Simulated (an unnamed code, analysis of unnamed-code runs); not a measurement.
# MgH2 (P4_2/mnm), nudged elastic band: V_H hop (2.7 Å) (q = 0), part 2 of 4

How high is the barrier when H changes place in MgH2 (P4_2/mnm)? The case: V_H hop (2.7 Å), charge 0, in a cell of 72 host atoms with 1 H taken out.

unnamed code; plane-wave PAW DFT, PBEsol; nudged elastic band between two relaxed defect structures.

So far: The structure; Relaxation of the start point, charge 0.

## 3. Relaxation of the end point, charge 0

Level of this step: plane-wave PAW DFT, PBEsol; relaxation of all atoms of a defect supercell (unnamed code).

The end point is relaxed in the same cell and settings, so that the two energies compare. Atoms more than 3.2 Å from the middle of the hop start where the first relaxation left them, the nearer ones on or close to their ideal places, with small random displacements.

File q0_M1.end/input.yaml:

```yaml
crystal:
  lattice:
    - [8.95437031, 0.0, 0.0]
    - [0.0, 8.95437031, 0.0]
    - [0.0, 0.0, 9.0232221]
  atoms:
    - { symbol: Mg, position: [0.24934491, 0.24965859, 0.16656104] }
    - { symbol: Mg, position: [0.0005939, -0.00046874, 7.547e-05] }
[... 22 atom lines left out ...]
    - { symbol: Mg, position: [0.25, 0.75, 0.5] }
[... 1 atom line left out ...]
    - { symbol: H, position: [0.34777188, 0.84777188, 0.33333333] }
    - { symbol: H, position: [0.15222812, 0.65222812, 0.33333333] }
    - { symbol: H, position: [0.09777188, 0.90222812, 0.5] }
    - { symbol: Mg, position: [0.25, 0.75, 0.83333333] }
[... 1 atom line left out ...]
    - { symbol: H, position: [0.402214, 0.597786, 0.5] }
    - { symbol: H, position: [0.40222812, 0.59777188, 0.83333333] }
    - { symbol: H, position: [0.15222812, 0.65222812, 0.66666667] }
[... 14 atom lines left out ...]
    - { symbol: Mg, position: [0.5, 0.0, 0.66666667] }
[... 15 atom lines left out ...]
    - { symbol: H, position: [0.59777188, 0.90222812, 0.5] }
[... 1 atom line left out ...]
    - { symbol: Mg, position: [0.5, 0.5, 0.66666667] }
[... 2 atom lines left out ...]
    - { symbol: H, position: [0.65222812, 0.65222812, 0.66666667] }
    - { symbol: H, position: [0.59771289, 0.90279332, 0.8332751] }
basis:
  ecutwfc: 420
  xc_grid: 2
hamiltonian:
  xc: pbesol
kpoints:
  mp_grid: { grid: [1, 1, 1], shift: [0.25, 0.25, 0.25] }
magnetization:
  spin_polarized: true
  initial_magnetization: 1
  spin_locking: { lock_magnetization: hard }
scf:
  occupations: { method: fixed }
  max_iter: 100
output:
  forces: true
relax:
  f_tol: 0.02
  max_steps: 70
  random_displacement: { amplitude: 0.01, seed: 2723 }
```

The run is started by

```bash
> dft run input.yaml --threads 4 --pin off --max-ram 7536MiB --backend cpu --events-out ev --progress --plain --runs-dir out
```

Numbers of over 12 decimals in the logs are rounded to 6 here.

Output:

```text
[...]
Crystal: 71 atoms, lattice volume = 723.489 Å³
Basis set: ecut = 420 eV, 14111 PW (Γ), exchange–correlation on 120×120×128 points (8 copies of the dense FFT grid, shifted against one another)
Bands: 215, of which v1, the nominal top of the filled ones, is band 144 counted from 1 (143 counted from 0)
Symmetry: 1 space group operations
k-points: 1
[...]
Starting moments: Σ|m| = 1 μB on 71 of 71 sites
[...]
SCF iter   1: F=—  HF=-46651.193687 eV  |F-HF|=—  |Δ(HF+E_count)|=         —  Δρ=3.94e-2 (↑3.91e-2 ↓3.94e-2)  dr2=4.02e1  dr2_m=4.80e-2  M=1.000 μB ∫|m|=1.012 μB  β_m=0.30  ethr=3.10e-3  ⟨swp⟩=4.0  Hψ=1180  notcnv=0  defer=132
[...]
F+E_penalty+E_count = -46636.49446682 eV   max|allowed force component| = 1.101e-2 eV/Å
  atoms:
    - { symbol: Mg, position: [0.249847, 0.250429, 0.166446] }
    - { symbol: Mg, position: [-0.000535, 0.000901, -8.814723464531627e-6] }
    [... 22 atoms left out ...]
    - { symbol: Mg, position: [0.249585, 0.750144, 0.497880] }
    [... 1 atom left out ...]
    - { symbol: H, position: [0.347172, 0.848096, 0.332394] }
    [... 2 atoms left out ...]
    - { symbol: Mg, position: [0.249564, 0.750133, 0.835280] }
    [... 1 atom left out ...]
    - { symbol: H, position: [0.403640, 0.600062, 0.499443] }
    - { symbol: H, position: [0.403267, 0.599698, 0.833692] }
    - { symbol: H, position: [0.154476, 0.655025, 0.666368] }
    [... 14 atoms left out ...]
    - { symbol: Mg, position: [0.498209, -0.000980, 0.666594] }
    [... 15 atoms left out ...]
    - { symbol: H, position: [0.595762, 0.900687, 0.500123] }
    [... 1 atom left out ...]
    - { symbol: Mg, position: [0.499871, 0.501718, 0.666530] }
    [... 2 atoms left out ...]
    - { symbol: H, position: [0.654136, 0.651410, 0.666463] }
    [... 1 atom left out ...]
[key lines of the parts left out:]
SCF converged after 2 iterations
Magnetization: 1.0000 μB (144.0000 up, 143.0000 down)
Free energy (F): -46636.494467 eV
Fermi energy:    4.133112 (↑ 4.133112, ↓ 1.915100) eV
```

Elapsed: 25 s, on 4 threads of Arm Neoverse V2, shared host; peak memory 1.5 GiB; 98 s of CPU time.

The steps of the relaxation:

```
step  energy less that of the first step (eV)  largest force component (eV/Å)
   1                                   0.0000                          0.1670
   2                                  -0.0174                          0.1379
   3                                  -0.0284                          0.0110
   4                                  -0.0284                          0.0110
```

The atoms that moved most (Å, from the sites as typed, ahead of the random displacement, the mean shift of all atoms taken out):

```
atom      dx      dy      dz  length
 H34   0.021   0.022  -0.002   0.031
 H47   0.020  -0.022   0.004   0.030
 H10  -0.015  -0.021   0.004   0.026
 H17  -0.013   0.022   0.003   0.026
  H9   0.015  -0.018   0.006   0.024
 H65  -0.017  -0.017   0.002   0.024
 H12   0.020   0.013  -0.001   0.024
 H32   0.013   0.018  -0.005   0.023
```

Neighbours of H32 at the end:

```
atom  distance (Å)
Mg25         1.926
Mg67         1.947
Mg61         1.951
 H47         2.478
 H64         2.729
 H27         2.731
 H34         2.737
 H70         2.741
 H28         2.750
  H9         2.754
 H15         2.754
```

Numbers from this step:

```yaml
free_energy: -46636.4945 eV
total_moment: 1 μB
integral_of_the_absolute_spin_density: 1.036 μB
spin_contamination: 0.002161
r_m_s_move_of_the_farther_half_of_the_atoms: 0.005356 Å
largest_move_from_the_ideal_geometry_of_this_structure_a_common_shift_of_the_far_atoms_taken_out: 0.03189 Å
```

The relaxation gained 0.028 eV and ended with a largest force component of 0.011 eV/Å. The end lies 0.003 eV below the start.

[end of part 2 of 4]

[Logs are printed without paths, hosts, clocks, repeated set-up lines and the standing remarks that a program may print on its own settings, such as how far it seeks lower states.]

[Hosts, paths, dates, database ids (printed as entryN), source tags and the programs' standing remarks are cut or masked in the printed files.]
